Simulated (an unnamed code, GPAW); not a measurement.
# Ni2P2O7: orbital moments and g values

What g values does Ni2P2O7 have, along which axes, and how far do they hang on the level of theory?

Method: DFT, PBE+U, plane-wave PAW, PAW set soft_1, collinear spin, scalar-relativistic, in the unnamed code.

### 1. The starting structure

The structure is monoclinic, space group C2/m (No. 12). Conventional cell: a = 6.401 Å, b = 8.217 Å, c = 4.451 Å, α = 90.00°, β = 102.68°, γ = 90.00°. Nearest to Ni lie 6 O at 2.02 to 2.19 Å. P has 4 O at 1.52 to 1.56 Å nearest. Nearest to O lie 1 P at 1.52 Å and 2 Ni at 2.05 to 2.19 Å. Nearest to O lie 1 P at 1.52 Å and 2 Ni at 2.02 Å. Nearest to O lie 2 P at 1.56 Å. Farther neighbours and most contacts between anions are not listed.

Structure file:

```cif
data_structure
_symmetry_space_group_name_H-M 'C2/m'
_symmetry_Int_Tables_number 12
_cell_length_a 6.4006
_cell_length_b 8.2172
_cell_length_c 4.4509
_cell_angle_alpha 90.000
_cell_angle_beta 102.677
_cell_angle_gamma 90.000
_cell_volume 228.38
loop_
_atom_site_label
_atom_site_type_symbol
_atom_site_symmetry_multiplicity
_atom_site_Wyckoff_symbol
_atom_site_fract_x
_atom_site_fract_y
_atom_site_fract_z
_atom_site_occupancy
Ni1 Ni 4 h 0.50000 0.81332 0.50000 1
P1 P 4 i 0.22090 0.00000 0.90786 1
O1 O 8 j 0.23003 0.15447 0.72259 1
O2 O 4 i 0.37993 0.00000 0.21756 1
O3 O 2 a 0.00000 0.00000 0.00000 1
```

The structure is a relaxed one from the Materials Project, so its cell can be off by a few per cent.

The 2 Ni moments of the cell that is run start parallel. In a paramagnet exchange averages the ions' tensors into one line, which the cell's tensor stands for; it tells nothing where the spins pair up instead.

### 2. Ground state and spin-orbit pass

One collinear run gives the spin density; a second pass then couples the two spin channels by spin-orbit coupling for several directions of the moment, which gives orbital moments and direction energies. U = 5 eV on Ni (orthogonalised atomic projectors) is meant to offset the tendency of semilocal functionals to spread the spin.

File input.yaml:

```yaml
crystal:
  lattice:
    - [3.2002953073, -4.1085750438, 0.0]
    - [3.2002953073, 4.1085750438, 0.0]
    - [-0.9767453867, 0.0, 4.3423615933]
  atoms:
    - { symbol: Ni, position: [0.68668185, 0.31331815, 0.5], spin: 2.0 }
    - { symbol: Ni, position: [0.31331815, 0.68668185, 0.5], spin: 2.0 }
    - { symbol: P, position: [0.22090203, 0.22090203, 0.9078606] }
    - { symbol: P, position: [0.77909797, 0.77909797, 0.0921394] }
    - { symbol: O, position: [0.07555528, 0.384500635, 0.72259431] }
    - { symbol: O, position: [0.615499365, 0.92444472, 0.27740569] }
    - { symbol: O, position: [0.92444472, 0.615499365, 0.27740569] }
    - { symbol: O, position: [0.384500635, 0.07555528, 0.72259431] }
    - { symbol: O, position: [0.37992517, 0.37992517, 0.21755974] }
    - { symbol: O, position: [0.62007483, 0.62007483, 0.78244026] }
    - { symbol: O, position: [0.0, 0.0, 0.0] }
magnetization:
  spin_polarized: true
kpoints:
  mp_grid: { grid: [3, 3, 4] }
scf:
  lower_state_search: "off"
  occupations: { method: fermi_dirac, width: 0.01 }
hamiltonian:
  xc: pbe
  hubbard:
    sites: [{ species: Ni, l: d, u_eff: 5 }]
    projectors: ortho-atomic
  pseudopotentials: { kind: paw, paw: { folder: soft_1 } }
output:
  forces: true
  eigenstates:
    nscf_kmesh: { grid: [3, 3, 4] }
    top_band: c48
    magnetocrystalline_anisotropy:
      directions:
# [... lines on directions and stored grids left out ...]
```

Run with:

```
dft run input.yaml --threads 4 --pin off --max-ram 9216MiB --backend cpu --events-out ev --progress --plain --runs-dir out
```

Numbers of over 12 decimals in the logs are rounded to 6 here.

The program printed:

```text
Engine: dft, aarch64-unknown-linux-gnu
Pseudopotentials: kind: paw
Pseudopotential: Ni, paw, valence charge 18, recommended cutoff 420 eV (normal), soft_1/Ni.paw
Pseudopotential: P, paw, valence charge 5, recommended cutoff 420 eV (normal), soft_1/P.paw
Pseudopotential: O, paw, valence charge 6, recommended cutoff 420 eV (normal), soft_1/O.paw
Functional definition: PBE
  parameter kappa = 0.804
  parameter beta = 0.066725
  exchange = pbe_x(kappa = kappa, mu = beta*pi^2/3)
  correlation = pbe_c(beta = beta)
Crystal: 11 atoms, lattice volume = 114.192 Å³
Basis set: ecut = 420 eV, 2235 PW (Γ), exchange–correlation on 72×72×60 points (8 copies of the dense FFT grid, shifted against one another)
Bands: 57, of which v1, the nominal top of the filled ones, is band 44 counted from 1 (43 counted from 0)
Symmetry: 4 space group operations
Space group: C2/m (ITA 12), of the structure as read, at distance tolerance 4.9e-5 Å
Magnetic group: BNS 12.58 (UNI 65), of the structure as read, at distance tolerance 4.9e-5 Å
k-points: 14 of 36
Non-local potential: Ni, projectors of the file, l = 0: 3, l = 1: 2, l = 2: 3, l = 3: 1
Non-local potential: P, projectors of the file, l = 0: 2, l = 1: 2, l = 2: 1
Non-local potential: O, projectors of the file, l = 0: 2, l = 1: 2, l = 2: 1
PAW form: soft (Blöchl's): semilocal exchange-correlation on the pseudo side does not see the compensation charge
PAW one-centre angular grid: Ni, 590 points (default); XC on 64 Gauss nodes
PAW one-centre angular grid: P, 110 points (default); XC on 64 Gauss nodes
PAW one-centre angular grid: O, 110 points (default); XC on 64 Gauss nodes
Initial density: superposition of atomic densities (chi_scale 0.1, normalization cell, long waves kept (reshape's long-wave potential 0.16 eV rms))
Starting moments: Σ|m| = 4 μB on 2 of 11 sites
Initial wavefunctions: pseudopotential atomic-orbital guess
Functional: x = pbe(κ = 0.804, μ = 0.219515), c = pbe(β = 0.066725)
SCF iter   1: F=—  HF=-17181.494509 eV  |F-HF|=—  |Δ(HF+E_count)|=         —  Δρ=3.16e-1 (↑8.34e-2 ↓3.16e-1)  dr2=1.60e2  dr2_m=1.58e1  M=0.352 μB ∫|m|=0.413 μB  β_m=0.30  ethr=3.10e-3  ⟨swp⟩=7.0  Hψ=7082  notcnv=0  defer=10
preconditioner: auto → Kerker (q_TF=auto, 2.612 Å⁻¹)  [metal: Δε(μ)=0.009 eV  Ē_g=16.484 eV  σ=0.010 eV  W_gap=0.23  n_scr=32 (ndim 8)  ℏωp=29.5 eV  f_vac=0.009  D(μ)=9.61/eV (n_scr^D=114)]
spin=Collinear: Kerker preconditioning applied to the charge; magnetization (m = ρ↑ − ρ↓) channel mixes plain (no charge-response kernel on spin).
SCF iter   2: F=—  HF=-17160.492492 eV  |F-HF|=—  |Δ(HF+E_count)|=    2.10e1  Δρ=6.48e-2 (↑6.48e-2 ↓5.99e-2)  dr2=1.04e1  dr2_m=9.96e-1  M=4.000 μB ∫|m|=4.023 μB  β_m=0.30  ethr=3.10e-3  ⟨swp⟩=4.0  Hψ=4275  notcnv=0  defer=119
preconditioner: auto → Resta (q_TF=auto, 2.612 Å⁻¹)  ε∞=4.7  [insulator: Δε(μ)=0.199 eV  Ē_g=15.336 eV  σ=0.010 eV  W_gap=1.00  n_scr=32 (ndim 8)  ℏωp=29.5 eV  f_vac=0.006  D(μ)=0.00/eV (n_scr^D=0)  ε∞_Penn≈4.7]
spin=Collinear: Resta preconditioning applied to the charge; magnetization (m = ρ↑ − ρ↓) channel mixes plain (no charge-response kernel on spin).
SCF iter   3: F=—  HF=-17159.370633 eV  |F-HF|=—  |Δ(HF+E_count)|=    1.12e0  Δρ=4.28e-2 (↑3.76e-2 ↓4.28e-2)  dr2=4.25e0  dr2_m=6.07e-1  M=4.000 μB ∫|m|=4.034 μB  β_m=0.30  ethr=3.10e-3  ⟨swp⟩=2.9  Hψ=3280  notcnv=0  defer=192
Mixer restart at iter 3: flushing history
spin-set hold released at iteration 3 (the charge has settled, or the pull on large starting moments outlasts its swing): the magnetisation degrees of freedom join the quasi-Newton model from the next iteration; the mixer history was flushed
SCF iter   4: F=—  HF=-17159.759591 eV  |F-HF|=—  |Δ(HF+E_count)|=   3.89e-1  Δρ=3.05e-2 (↑2.47e-2 ↓3.05e-2)  dr2=1.78e0  dr2_m=1.88e-1  M=4.000 μB ∫|m|=4.047 μB  β_m=0.62  ethr=3.10e-3  ⟨swp⟩=3.0  Hψ=2618  notcnv=0  defer=193
SCF iter   5: F=—  HF=-17161.545462 eV  |F-HF|=—  |Δ(HF+E_count)|=    1.79e0  Δρ=8.64e-3 (↑6.90e-3 ↓8.64e-3)  dr2=8.76e-2  dr2_m=2.90e-2  M=4.000 μB ∫|m|=4.066 μB  β_m=0.76  ethr=2.02e-3  ⟨swp⟩=3.2  Hψ=2994  notcnv=0  defer=193
SCF iter   6: F=—  HF=-17161.732760 eV  |F-HF|=—  |Δ(HF+E_count)|=   1.87e-1  Δρ=1.47e-2 (↑8.41e-3 ↓1.47e-2)  dr2=3.54e-1  dr2_m=1.47e-2  M=4.000 μB ∫|m|=4.067 μB  β_m=0.76  ethr=9.96e-5  ⟨swp⟩=4.0  Hψ=3737  notcnv=0  defer=192
SCF iter   7: F=—  HF=-17161.645671 eV  |F-HF|=—  |Δ(HF+E_count)|=   8.71e-2  Δρ=2.19e-3 (↑1.63e-3 ↓2.19e-3)  dr2=8.76e-3  dr2_m=1.63e-3  M=4.000 μB ∫|m|=4.059 μB  β_m=0.77  ethr=9.96e-5  ⟨swp⟩=3.1  Hψ=3131  notcnv=0  defer=192
SCF iter   8: F=—  HF=-17161.647174 eV  |F-HF|=—  |Δ(HF+E_count)|=   1.50e-3  Δρ=7.93e-4 (↑6.57e-4 ↓7.93e-4)  dr2=1.28e-3  dr2_m=2.01e-4  M=4.000 μB ∫|m|=4.057 μB  β_m=0.89  ethr=9.95e-6  ⟨swp⟩=3.0  Hψ=3167  notcnv=0  defer=192
SCF iter   9: F=—  HF=-17161.648692 eV  |F-HF|=—  |Δ(HF+E_count)|=   1.52e-3  Δρ=8.04e-4 (↑4.12e-4 ↓8.04e-4)  dr2=1.00e-3  dr2_m=8.08e-5  M=4.000 μB ∫|m|=4.055 μB  β_m=0.82  ethr=1.45e-6  ⟨swp⟩=2.8  Hψ=3003  notcnv=0  defer=192
SCF iter  10: F=—  HF=-17161.648563 eV  |F-HF|=—  |Δ(HF+E_count)|=   1.30e-4  Δρ=2.75e-4 (↑7.56e-5 ↓2.75e-4)  dr2=6.29e-5  dr2_m=2.36e-5  M=4.000 μB ∫|m|=4.055 μB  β_m=0.91  ethr=1.14e-6  ⟨swp⟩=2.0  Hψ=2425  notcnv=0  defer=192
SCF iter  11: F=—  HF=-17161.648611 eV  |F-HF|=—  |Δ(HF+E_count)|=   4.82e-5  Δρ=1.39e-4 (↑1.06e-4 ↓1.39e-4)  dr2=3.60e-5  dr2_m=2.22e-6  M=4.000 μB ∫|m|=4.055 μB  β_m=0.87  ethr=7.14e-8  ⟨swp⟩=2.9  Hψ=2718  notcnv=0  defer=192
SCF iter  12: F=—  HF=-17161.648617 eV  |F-HF|=—  |Δ(HF+E_count)|=   5.78e-6  Δρ=3.43e-5 (↑1.61e-5 ↓3.43e-5)  dr2=1.47e-6  dr2_m=2.63e-7  M=4.000 μB ∫|m|=4.055 μB  β_m=0.94  ethr=4.09e-8  ⟨swp⟩=2.1  Hψ=2468  notcnv=0  defer=192
SCF iter  13: F=—  HF=-17161.648619 eV  |F-HF|=—  |Δ(HF+E_count)|=   2.62e-6  Δρ=2.07e-5 (↑1.43e-5 ↓2.07e-5)  dr2=8.85e-7  dr2_m=6.88e-8  M=4.000 μB ∫|m|=4.055 μB  β_m=0.97  ethr=1.67e-9  ⟨swp⟩=3.0  Hψ=2878  notcnv=0  defer=192
SCF iter  14: F=—  HF=-17161.648620 eV  |F-HF|=—  |Δ(HF+E_count)|=   9.52e-7  Δρ=1.80e-5 (↑1.70e-5 ↓1.80e-5)  dr2=9.03e-7  dr2_m=9.12e-9  M=4.000 μB ∫|m|=4.055 μB  β_m=0.79  ethr=1.01e-9  ⟨swp⟩=3.0  Hψ=2759  notcnv=0  defer=192
SCF iter  15: F=—  HF=-17161.648620 eV  |F-HF|=—  |Δ(HF+E_count)|=   6.17e-8  Δρ=7.97e-6 (↑5.02e-6 ↓7.97e-6)  dr2=1.14e-7  dr2_m=5.13e-9  M=4.000 μB ∫|m|=4.055 μB  β_m=0.73  ethr=1.01e-9  ⟨swp⟩=2.0  Hψ=2379  notcnv=0  defer=192
SCF iter  16: F=-17161.648620 eV  HF=-17161.648620 eV  |F-HF|=5.62e-9  |Δ(HF+E_count)|=   8.92e-9  Δρ=2.39e-6 (↑1.56e-6 ↓2.39e-6)  dr2=5.96e-9  dr2_m=1.26e-9  M=4.000 μB ∫|m|=4.055 μB  ethr=1.14e-10  ⟨swp⟩=21.1  Hψ=13936  notcnv=0
SCF 1 converged in 16 iterations: F = -17161.648620 eV  dr2 = 5.96e-9
  greatest PAW one-centre occupation: 1.001 electrons in one spin orbital (limit 2), on the Ni atom at site 1 (counted from 0), in its partial waves of l = 1
NSCF: frozen V_eff on 14 k-points
Magnetocrystalline anisotropy: 0 of 14 k-points coupled
Magnetocrystalline anisotropy: 14 of 14 k-points coupled
WARN: output.eigenstates.magnetocrystalline_anisotropy: its error can be most of it. The directions' energies differ by 6.87e-5 eV, and taking the induced magnetisation to first order in the spin–orbit coupling leaves an estimated error of 8.93e-5 eV. Compare self-consistent runs with magnetization.spin_orbit
SCF converged after 16 iterations
Magnetization: 4.0000 μB (46.0000 up, 42.0000 down)
Absolute magnetization: 4.0452 μB (∫|ρ↑−ρ↓|, with the PAW one-centre terms)
Spin contamination: 0.0031 ħ² per cell (⟨S²⟩ above its minimum at these occupations)
Per-site moments (μB) at R_I (Å): [(1.717192, 0.835255), (1.717192, 0.835255), (0.00522254, 0.627718), (0.00522254, 0.627718), (0.047219, 0.627718), (0.047219, 0.627718), (0.047219, 0.627718), (0.047219, 0.627718), (0.054962, 0.628338), (0.054962, 0.628338), (0.00774488, 0.641938)]
Free energy (F): -17161.648620 eV
Harris-Foulkes:  -17161.648620 eV  (|F-HF|=5.62e-9)
Internal energy: -17161.648620 eV  (E = F + TS)
E sigma→0 (E₀):  -17161.648620 eV
Fermi energy:    8.938885 eV
[...]
--- Forces (eV/Å), atoms counted from 1 ---
  atom   1  Ni     0.00000000    -0.12740720     0.00000000
  atom   2  Ni     0.00000000     0.12740720     0.00000000
  atom   3  P      0.12929266     0.00000000    -0.11691551
  atom   4  P     -0.12929266     0.00000000     0.11691551
  atom   5  O      0.08265856     0.42182157    -0.15151242
  atom   6  O     -0.08265856     0.42182157     0.15151242
  atom   7  O     -0.08265856    -0.42182157     0.15151242
  atom   8  O      0.08265856    -0.42182157    -0.15151242
  atom   9  O      0.19315649     0.00000000     0.31724053
  atom  10  O     -0.19315649     0.00000000    -0.31724053
  atom  11  O      0.00000000     0.00000000     0.00000000
  max |Σ_I F_I| component: 5.55e-17 eV/Å
--- Band table (eV; the first three rows and the last of 28) ---
[...]
Occupation matrices written to <dir>
```

It took 45 s on 4 threads of Arm Neoverse V1, shared host; peak memory 0.64 GiB; 2.9 min of CPU time.

The cell carries 4.00 μB, S = 1 on each ion. Ni (atom 1) has 6 O at 2.02 to 2.19 Å round it and 1.72 μB in its sphere.

The spin-orbit pass, by direction of the magnetisation (its table summed over the atoms):

```
direction  energy (meV)  orbital moment (μB)  on atom 2 (μB)
  [1 0 0]        0.0000               0.3062          0.1552
  [0 1 0]        0.0391               0.3500          0.1781
  [0 0 1]        0.0687               0.3476          0.1769
  [1 1 0]        0.0195               0.3281          0.1666
  [1 0 1]        0.0594               0.3376          0.1715
  [0 1 1]        0.0543               0.3489          0.1775
  [1 1 1]        0.0531               0.3418          0.1737
```

With g(n) = 2.0023 + L(n)/S, L and S summed over the cell's ions (S = 2), fitted to a symmetric tensor and averaged over the point group, the principal values are:

```
     g  axis x  axis y  axis z
2.1541    0.97    0.00   -0.24
2.1773    0.00    1.00    0.00
2.1774    0.24    0.00    0.97
```

The direction energies differ by no more than the pass's own estimate of its error, or it warns of them, so no D is read from them.

(Continued in part 2 of 2.)

[Logs are printed without paths, hosts, clocks, repeated set-up lines and the standing remarks that a program may print on its own settings, such as how far it seeks lower states.]

[Hosts, paths, dates, database ids (printed as entryN), source tags and the programs' standing remarks are cut or masked in the printed files.]
